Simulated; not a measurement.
# Ba2DySbO6: unfolded bands, part 2 of 3

Wanted: the spectral function A(k,E) of Ba2DySbO6 along the parent's path. Spin–orbit coupling is left out of the bands unless a step names it.

DFT, LDA+U, plane-wave PAW, default files, scalar-relativistic.

So far: Set-up; Unfolding onto the small cell.

In doubt: a part-filled 4f shell, where there is one, can sit in one of many states, so energies may not be the lowest and differences between runs may mislead.

## (2) Unfolding onto the small cell (continued)

A(k,E), total, spin up over k along the path and E. Zero: valence-band maximum.

Ten even steps from '_' (0.06 eV⁻¹) to '@' (4.50 eV⁻¹), each cell a mean:
```
..::##==::::........--**--..::====--::====::::::::------::..
##%%==______________..==######**::::::::::::..____..::..____
++--....__......__..__..--++==..____..________________....__
::..____________________..::..______________________________
____________________________________________________________
____________________________________________________________
____________________________________________________________
____________________________________________________________
____________________________________________________________
____________________________________........______......____
--::..____..::::::::::::::--------==******++--..__==**++--::
@@%%**++==++==========**##@@%%****++--::::--++**==::::==++==
++##@@@@@@%%%%++==++######++**##====--....--==++%%==::------
..::--++++++==******====::..::==**++##@@@@##******##%%******
..__....::--------::::..__..__..::--========----::==++++--==
............::------..__......________..................----
==----====--::------::::--====..____::::::......----::::::--
..::::::..::::::..::------..::==------....--::--::....::::..
::----::::----::::::--==--::::--++==::::::--==--::::::--::::
==============================++++++========================
------------------------------::::::::----::::--------::----
____________________________________________________________
```
Columns: k along the path (Å⁻¹) from 0 to 5.63 (not evenly spaced); rows upwards: E (eV) from -6.75 to 5.96.

A(k,E), total, spin dn over k along the path and E. Zero: valence-band maximum.

Ten even steps from '_' (0.03 eV⁻¹) to '@' (5.12 eV⁻¹), each cell a mean:
```
--==**::....________::++==--==++++--::------::....------..__
****==......::......::--********::::::::::::::::..::::::....
%%**++==================**%%##==============--==============
--::::::::::::::::::::::::----::::::::::::::::::::::::::::::
____________________________________________________________
____________________________________________________________
____________________________________________________________
____________________________________________________________
____________________________________________________________
____________________________________......________......____
::::..____....::::::::..::::::::::--++****++--..__==**==--::
%%##++============--==++##%%%%****++--::::--++++==::::--====
==**%%%%@@####++==++####**==++##++==--::::--==++##==::--====
--==++********######++++======++**++##@@@@##**##**%%@@######
......::::--------::--::........--============--::--====----
....____......::::::..____..__________....__............::::
==--------::::::--::....::==--..____..::::......--::....::--
__..............__..::::::__..--::::..____....::..____....__
____________________....________....________..______________
____________________________________________________________
____________________________________________________________
____________________________________________________________
```
Columns: k along the path (Å⁻¹) from 0 to 5.63 (not evenly spaced); rows upwards: E (eV) from -6.75 to 5.96.

Electronic bands along the path, in eV, zero at the valence-band maximum; # counts the bands kept:

| point | up #28 | up #29 | up #30 | up #31 | down #23 | down #24 | down #25 | down #26 |
| --- | --- | --- | --- | --- | --- | --- | --- | --- |
| Γ | -0.46 | 0.00 | 0.00 | 0.00 | -0.45 | 0.00 | 0.00 | 0.00 |
| halfway | -0.68 | -0.43 | -0.43 | -0.02 | -0.67 | -0.44 | -0.40 | -0.03 |
| X | -1.07 | -0.79 | -0.78 | -0.05 | -1.01 | -0.82 | -0.67 | -0.05 |
| halfway | -1.03 | -0.88 | -0.79 | -0.09 | -0.98 | -0.83 | -0.72 | -0.09 |
| U | -0.85 | -0.85 | -0.75 | -0.18 | -0.83 | -0.77 | -0.71 | -0.19 |
| jump to K | -0.85 | -0.85 | -0.75 | -0.18 | -0.86 | -0.83 | -0.65 | -0.18 |
| halfway | -0.69 | -0.33 | -0.24 | -0.19 | -0.69 | -0.34 | -0.33 | -0.17 |
| Γ | -0.46 | 0.00 | 0.00 | 0.00 | -0.45 | 0.00 | 0.00 | 0.00 |
| halfway | -0.55 | -0.22 | -0.21 | -0.13 | -0.54 | -0.26 | -0.23 | -0.15 |
| L | -0.72 | -0.31 | -0.28 | -0.27 | -0.72 | -0.43 | -0.38 | -0.30 |
| halfway | -0.74 | -0.73 | -0.38 | -0.36 | -0.79 | -0.70 | -0.41 | -0.36 |
| W | -1.07 | -0.95 | -0.38 | -0.38 | -0.91 | -0.87 | -0.39 | -0.35 |
| halfway | -0.89 | -0.88 | -0.82 | -0.13 | -0.90 | -0.84 | -0.70 | -0.12 |
| X | -1.07 | -0.79 | -0.78 | -0.05 | -1.01 | -0.82 | -0.67 | -0.05 |

Of the projections kept (Dy s, Dy d, Dy f, Ba s, Ba p, Sb s, Sb p, O s, O p, not projected), the largest for each band there; the rest of the weight can lie on other orbitals:

| point | up #28 | up #29 | up #30 | up #31 | down #23 | down #24 | down #25 | down #26 |
| --- | --- | --- | --- | --- | --- | --- | --- | --- |
| Γ | O p 0.96 | O p 0.99 | O p 0.99 | O p 0.99 | O p 0.86 | O p 0.99 | O p 0.99 | O p 0.99 |
| X | O p 0.94 | O p 0.94 | O p 0.94 | O p 0.98 | O p 0.77 | O p 0.91 | O p 0.80 | O p 0.98 |
| U | O p 0.90 | O p 0.91 | O p 0.95 | O p 0.97 | O p 0.90 | O p 0.82 | O p 0.79 | O p 0.97 |
| K | O p 0.90 | O p 0.91 | O p 0.95 | O p 0.97 | O p 0.91 | O p 0.90 | O p 0.79 | O p 0.96 |
| Γ | O p 0.96 | O p 0.99 | O p 0.99 | O p 0.99 | O p 0.86 | O p 0.99 | O p 0.99 | O p 0.99 |
| L | O p 0.98 | O p 0.98 | O p 0.96 | O p 0.96 | O p 0.98 | O p 0.94 | O p 0.94 | O p 0.89 |

Peaks of A(k,E) at the labelled points: for each region the eleven nearest the zero at most, each over 6 % of that point's highest, and the highest may be left out; weight and spread sum the levels within three half widths or 0.3 eV, so near peaks share levels. Peaks of the spectral function:

| point | weight on | E (eV) | A (1/eV) | weight near the peak | rms spread of levels (eV) |
| --- | --- | --- | --- | --- | --- |
| Γ | total | -5.63 | 3.117 | 2.594 | 0.158 |
| Γ | total | -4.61 | 1.727 | 1.023 | 0.108 |
| Γ | total | -3.49 | 6.771 | 4.234 | 0.037 |
| Γ | total | -1.91 | 3.248 | 1.967 | 0.113 |
| Γ | total | -0.97 | 9.175 | 10.9 | 0.242 |
| Γ | total | -0.55 | 9.611 | 11.19 | 0.266 |
| Γ | total | 3.93 | 3.033 | 2.619 | 0.245 |
| Γ | total | 4.61 | 9.27 | 8.86 | 0.286 |
| Γ | total | 5.19 | 7.127 | 10.2 | 0.342 |
| X | total | -5.65 | 2.959 | 2.545 | 0.162 |
| X | total | -4.61 | 1.809 | 1.021 | 0.098 |
| X | total | -3.63 | 5.025 | 3.706 | 0.14 |
| X | total | -1.23 | 10.98 | 10.71 | 0.245 |
| X | total | 4.35 | 3.808 | 3.475 | 0.217 |
| M | total | -5.65 | 2.871 | 2.455 | 0.162 |
| M | total | -4.63 | 1.725 | 0.979 | 0.098 |
| M | total | -3.27 | 5.024 | 4.294 | 0.19 |
| M | total | -2.01 | 9.316 | 7.255 | 0.174 |
| M | total | -0.81 | 5.35 | 4.755 | 0.206 |
| M | total | -0.05 | 3.628 | 1.906 | 0.001 |
| M | total | 4.35 | 3.839 | 3.525 | 0.217 |
| R | total | -5.63 | 2.903 | 2.406 | 0.156 |
| R | total | -4.65 | 1.588 | 0.977 | 0.108 |
| R | total | -3.49 | 3.147 | 1.766 | 0.037 |
| R | total | -2.03 | 14.35 | 10.03 | 0.081 |
| R | total | -0.01 | 9.447 | 6.178 | 0.121 |
| R | total | 4.41 | 3.009 | 3.462 | 0.32 |
| R | total | 5.77 | 5.81 | 4.186 | 0.163 |

Edge weights, by row:

| state (among the solved points) | E (eV) | k1 | k2 | k3 | weight |
| --- | --- | --- | --- | --- | --- |
| valence top | 0 | 0.5 | 0.5 | 0.5 | 0.952 |
| valence top | 0 | 0 | 0 | 0 | 0.048 |
| conduction bottom | 3.84 | 0 | 0 | 0 | 0.607 |
| conduction bottom | 3.84 | 0.5 | 0.5 | 0.5 | 0.393 |

The DOS has structure finer than the step of the table below, so its rows give means over 2 eV, whole bins alone (the curve runs from -28.0 to 5.38 eV). Peaks (eV: height): total -27.9: 40, -27.6: 60, -25.1: 26.3, -10.2: 35.5; O 2p -7.3: 2.57, -3.7: 5.40, -1.9: 15.2, -0.8: 15.7; Ba 5p -10.2: 33.4; Dy 4f -5.6: 16.4, -4.7: 9.38, -4.5: 7.33, 4.5: 9.51; Dy 5d -25.1: 0.834, -17.5: 0.603, -16.1: 0.818, -1.8: 1.48.

* holds the states left over by the projection beside any projected weight of its own. DOS against E, zero at the valence-band maximum; means over each step; 7 of 16 lines; values in states/eV/cell:

| E (eV) | total | O 2p | Ba 5p | Dy 4f | Dy 5d | Sb 5p | O 2s |
| --- | --- | --- | --- | --- | --- | --- | --- |
| -26 | 1.74 | 0.00923 | 2.0e-4 | 3.1e-4 | 0.0636 | 0.0158 | 0.00174 |
| -24 | 0.261 | 0.00116 | 0 | 8.7e-5 | 0.0135 | 9.7e-4 | 9.0e-5 |
| -22 | 1.50 | 0.0287 | 0.00137 | 7.5e-4 | 7.4e-4 | 0.00576 | 0.0833 |
| -20 | 1.50 | 0.0313 | 0.00259 | 7.1e-4 | 0.00167 | 0.0109 | 0.155 |
| -18 | 1.000 | 0.0492 | 0.00951 | 0.00119 | 0.0793 | 0.00163 | 0.565 |
| -16 | 4.11 | 0.0364 | 0.0343 | 0.00948 | 0.167 | 0.384 | 3.17 |
| -14 | 0.887 | 0.00331 | 0.00601 | 0.00410 | 0.0106 | 0.00583 | 0.774 |
| -12 | 0 | 0 | 0 | 0 | 0 | 0 | 0 |
| -10 | 6.00 | 0.157 | 5.62 | 0.00684 | 0.0802 | 0.00922 | 0.0930 |
| -8 | 0.961 | 0.432 | 0 | 0.0289 | 0.0206 | 0.00149 | 0.151 |
| -6 | 2.54 | 0.0819 | 0 | 2.39 | 0.00306 | 0.0155 | 0.0179 |
| -4 | 4.09 | 2.16 | 0 | 1.05 | 0.131 | 0.471 | 0.117 |
| -2 | 9.56 | 7.45 | 0 | 0.895 | 0.516 | 0.0169 | 0.0434 |
| 0 | 5.36 | 4.93 | 0 | 0.161 | 0.0457 | 0.0131 | 0.0118 |
| 2 | 0 | 0 | 0 | 0 | 0 | 0 | 0 |
| 4 | 3.05 | 0.221 | 0 | 2.32 | 0.0702 | 0.00622 | 0.0991 |

This run's widths, added to any smearing of the DOS itself: Gaussian 0.2 eV, Lorentzian 0.1 eV plus 0.03 an eV of depth. Intensity against binding energy, zero at the valence-band maximum; values in % of the maximum within 13 eV:

| binding energy (eV) | 21.2 eV | 40.8 eV | 900 eV | 1486.7 eV | 5414.7 eV |
| --- | --- | --- | --- | --- | --- |
| -1 | 1.09 | 1.13 | 0.357 | 0.410 | 0.147 |
| 0 | 23.7 | 23.9 | 2.15 | 2.16 | 0.463 |
| 1 | 91.6 | 91.3 | 14.2 | 14.6 | 2.89 |
| 2 | 82.2 | 81.7 | 38.1 | 39.4 | 7.03 |
| 3 | 12.3 | 11.7 | 2.83 | 3.24 | 1.08 |
| 4 | 28.9 | 27.7 | 10.2 | 11.5 | 4.01 |
| 5 | 3.88 | 6.26 | 26.0 | 26.2 | 3.97 |
| 6 | 1.86 | 4.38 | 25.4 | 25.6 | 3.91 |
| 7 | 5.06 | 5.93 | 4.27 | 5.59 | 3.70 |
| 8 | 1.04 | 1.56 | 1.56 | 2.29 | 1.80 |
| 9 | 0.270 | 1.47 | 1.90 | 3.57 | 3.81 |
| 10 | - | 18.6 | 23.3 | 50.0 | 60.5 |
| 11 | - | 3.93 | 4.83 | 10.1 | 11.9 |
| 12 | - | 0.878 | 1.18 | 2.21 | 2.28 |
| 13 | - | 0.647 | 0.943 | 1.58 | 1.32 |
| 14 | - | 1.14 | 1.77 | 2.69 | 1.70 |
| 15 | - | 7.46 | 12.1 | 17.4 | 8.87 |
| 16 | - | 9.20 | 13.6 | 20.0 | 11.2 |
| 17 | - | 2.81 | 3.78 | 5.86 | 4.07 |
| 18 | - | 1.96 | 2.34 | 3.90 | 3.32 |
| 19 | - | 2.68 | 2.22 | 4.52 | 5.59 |
| 20 | - | 14.0 | 9.41 | 21.0 | 29.4 |
| 21 | - | 12.1 | 8.10 | 18.2 | 25.8 |
| 22 | - | 3.22 | 2.77 | 5.83 | 7.51 |
| 23 | - | 0.881 | 1.73 | 3.23 | 3.37 |
| 24 | - | 0.533 | 2.75 | 5.09 | 5.57 |
| 25 | - | 1.10 | 10.3 | 20.8 | 29.1 |
| 26 | - | 0.339 | 7.50 | 12.5 | 8.98 |
| 27 | - | - | 26.0 | 39.9 | 15.7 |
| 28 | - | - | - | - | - |

Maxima picked by a test of local sharpness, so broad peaks and shoulders can be missing; peaks within 0.45 eV of a curve's cut are left out. Valence peaks, by row, the first 40 of 51 rows:

| photon energy (eV) | binding energy (eV) | height (% of the maximum within 13 eV) | main shell | its share (%) |
| --- | --- | --- | --- | --- |
| 21.2 | 7.299 | 9.429 | O 2p | 93.96 |
| 21.2 | 5.599 | 4.94 | Dy 4f | 51.4 |
| 21.2 | 3.799 | 30.14 | O 2p | 87.91 |
| 21.2 | 1.849 | 95.87 | O 2p | 89.49 |
| 21.2 | 0.8489 | 100 | O 2p | 96.02 |
| 40.8 | 21.2 | 14.41 | Dy 5p | 94.37 |
| 40.8 | 19.9 | 14.81 | Dy 5p | 92 |
| 40.8 | 17.45 | 4.129 | O 2s | 59.11 |
| 40.8 | 16 | 9.263 | O 2s | 81.4 |
| 40.8 | 15.1 | 7.641 | O 2s | 88.4 |
| 40.8 | 10.25 | 31.03 | Ba 5p | 87.99 |
| 40.8 | 7.299 | 10.7 | O 2p | 84.44 |
| 40.8 | 5.599 | 14.58 | Dy 4f | 83.95 |
| 40.8 | 4.249 | 28.06 | O 2p | 88.35 |
| 40.8 | 3.799 | 29.07 | O 2p | 92.72 |
| 40.8 | 1.849 | 94.62 | O 2p | 92.25 |
| 40.8 | 0.8489 | 100 | O 2p | 97.68 |
| 900 | 25.1 | 10.8 | Ba 5s | 72.17 |
| 900 | 21.2 | 9.549 | Dy 5p | 87.25 |
| 900 | 19.9 | 9.894 | Dy 5p | 84.34 |
| 900 | 17.45 | 5.245 | O 2s | 73.02 |
| 900 | 16 | 13.65 | O 2s | 86.64 |
| 900 | 15.05 | 12.32 | O 2s | 86.28 |
| 900 | 10.25 | 38.47 | Ba 5p | 95.55 |
| 900 | 7.249 | 5.802 | Dy 4f | 44.51 |
| 900 | 5.599 | 100 | Dy 4f | 99.48 |
| 900 | 4.649 | 52.19 | Dy 4f | 97.47 |
| 900 | 1.899 | 42.27 | Dy 4f | 85.27 |
| 900 | 0.8489 | 14.54 | Dy 4f | 63.18 |
| 1487 | 25.1 | 21.76 | Ba 5s | 78.17 |
| 1487 | 21.2 | 21.58 | Dy 5p | 91.38 |
| 1487 | 19.9 | 22.06 | Dy 5p | 89.52 |
| 1487 | 17.45 | 8.227 | O 2s | 65.74 |
| 1487 | 16 | 20.17 | O 2s | 82.84 |
| 1487 | 15.05 | 17.79 | O 2s | 84.39 |
| 1487 | 10.25 | 82.61 | Ba 5p | 97.13 |
| 1487 | 7.299 | 8.07 | Sb 5s | 32.29 |
| 1487 | 5.599 | 100 | Dy 4f | 99.14 |
| 1487 | 4.649 | 52.7 | Dy 4f | 96.18 |
| 1487 | 1.899 | 43.67 | Dy 4f | 82.25 |

The run (SCF, states at listed k-points, bands and DOS, LDA+U, spin-polarised, Ba2DySbO6, 10 atoms, k-mesh 6×6×6, cutoff 420 eV, dense mesh 8×8×8) took 2.2 min on 4 threads of Intel Xeon Platinum 8259CL at 2.50GHz (Skylake/Cascade Lake), shared host.

[end of part 2 of 3]

[Logs are printed without paths, hosts, clocks, repeated set-up lines and the standing remarks that a program may print on its own settings, such as how far it seeks lower states.]

[Hosts, paths, dates, database ids (printed as entryN), source tags and the programs' standing remarks are cut or masked in the printed files.]

[Maps of the electrostatic potential energy from the program leave out the sawtooth potential of an applied field or a dipole correction, so their vacuum need not be flat; work functions include it.]
